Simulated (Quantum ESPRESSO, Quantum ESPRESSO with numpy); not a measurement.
# Ca2Pb: electron mobility, Hellwarth polaron against temperature, fitted and tested on a withheld row

System: Ca2Pb, 2 Ca and 1 Pb in the cell, space group Fm-3m. Cell as run: a = 5.323, b = 5.323, c = 5.323 Å, angles 60.0, 60.0, 60.0°, 3 atoms. From the study “Ca2Pb: polar coupling, polarons and model mobilities”.

Method: DFT PBEsol, scalar-relativistic, plane waves, PseudoDojo stringent norm-conserving pseudopotentials (Quantum ESPRESSO 7.5). Settings shared by all rows: cutoff 88 Ry, fixed occupations. The relaxation-time mobilities include in-scattering, computed again from the inputs after a first pass without it. The continuum model cannot tell whether a carrier traps itself on a few atoms, as holes do in many halides and oxides. Two models stand side by side: the polaron model dresses the carrier and counts polar modes alone, while the relaxation-time model keeps the bare mass and adds acoustic and impurity scattering, so their mobilities need not agree. Hellwarth's formula also reads low where kT is well under the phonon energy, by about 3kT/2ħω. These are closed-form models on parabolic, isotropic bands, good for trends.

Models at n = N_ionised = 1e16 cm^-3; no intervalley or optical deformation scattering.

The table, with one value held back:

| temperature (K) | electron mobility, Hellwarth polaron (cm²/Vs) |
| --- | --- |
| 100 | 1080 |
| 150 | 627 |
| 200 | ? |
| 300 | 343 |
| 400 | 284 |
| 500 | 249 |
| 700 | 206 |

Q: Choose a law, fit it, and give the withheld electron mobility, Hellwarth polaron (temperature = 200 K).

**Law.** Phonon-limited mobilities often follow a power of the temperature over a limited range, a straight line of ln μ against ln T. Only rows from 200 K up are used. In symbols, ln μ = c0 + c1 ln T, with electron mobility, Hellwarth polaron in cm²/Vs.

**Fit.** Least squares on 4 rows: the means are 6.11525 for ln T and 5.58302 for ln μ; the sums about the means are Sxx = 0.384441 and Sxy = -0.230657. So c1 = Sxy/Sxx = -0.59998 and c0 = 5.58302 − c1 × 6.11525 = 9.252.

| temperature (K) | ln T | ln μ | computed | fit | computed − fit |
| --- | --- | --- | --- | --- | --- |
| 300 | 5.7038 | 5.8377 | 343 | 340.3 | 2.7 |
| 400 | 5.9915 | 5.6490 | 284 | 286.4 | -2.4 |
| 500 | 6.2146 | 5.5175 | 249 | 250.5 | -1.5 |
| 700 | 6.5511 | 5.3279 | 206 | 204.7 | 1.3 |

The exponent is c1 = -0.6, so μ goes as T^-0.6 over this range.

**Prediction.** At temperature = 200 K, ln T = 5.2983, the fit gives ln μ = 6.0731, so the law predicts 434.0 cm²/Vs. The computed value is 472 cm²/Vs, 38.0 above the prediction (8.7 % of it). The row lies beyond the fitted rows, so this is an extrapolation.

So the prediction fails: the law follows the fitted rows but not this one.

Measured cost of this study's runs, whether or not they are used above (PBEsol, Ca2Pb, 3 atoms, cutoff 88 Ry), on shared hosts:

| program | run | k-mesh | dense mesh | hardware | runs | wall time |
| --- | --- | --- | --- | --- | --- | --- |
| Quantum ESPRESSO's pw.x | SCF | 4×4×4 | – | 4 MPI ranks of Arm Neoverse V2 | 5 | 7.1 to 15 s each |
| Quantum ESPRESSO's pw.x | cell relaxation | 6×6×6 | – | 4 MPI ranks of Arm Neoverse V2 | 1 | 91 s |
| Quantum ESPRESSO's pw.x | SCF | 6×6×6 | – | 4 MPI ranks of Arm Neoverse V2 | 1 | 17 s |
| Quantum ESPRESSO's pw.x | states at fixed density | 14×14×14 | 14×14×14 | 4 MPI ranks of Arm Neoverse V2 | 1 | 81 s |
| Quantum ESPRESSO's pw.x | bands at fixed density | – | – | 4 MPI ranks of Arm Neoverse V2 | 10 | 6.2 s to 2.6 min each |
| Quantum ESPRESSO's pw.x | relaxation of atoms | 4×4×4 | – | 4 MPI ranks of Arm Neoverse V2 | 2 | 80 to 81 s each |
| Quantum ESPRESSO's ph.x | phonons by linear response | 6×6×6 | – | 4 MPI ranks of Arm Neoverse V2 | 1 | 10 min |
| Quantum ESPRESSO's dynmat.x | zone-centre modes, IR and Raman | 6×6×6 | – | 1 thread of Arm Neoverse V2 | 2 | 0.47 s each |

Each time is that of one step. Some steps read the files of earlier runs, which need not all be listed here.

[Hosts, paths, dates, database ids (printed as entryN), source tags and the programs' standing remarks are cut or masked in the printed files.]
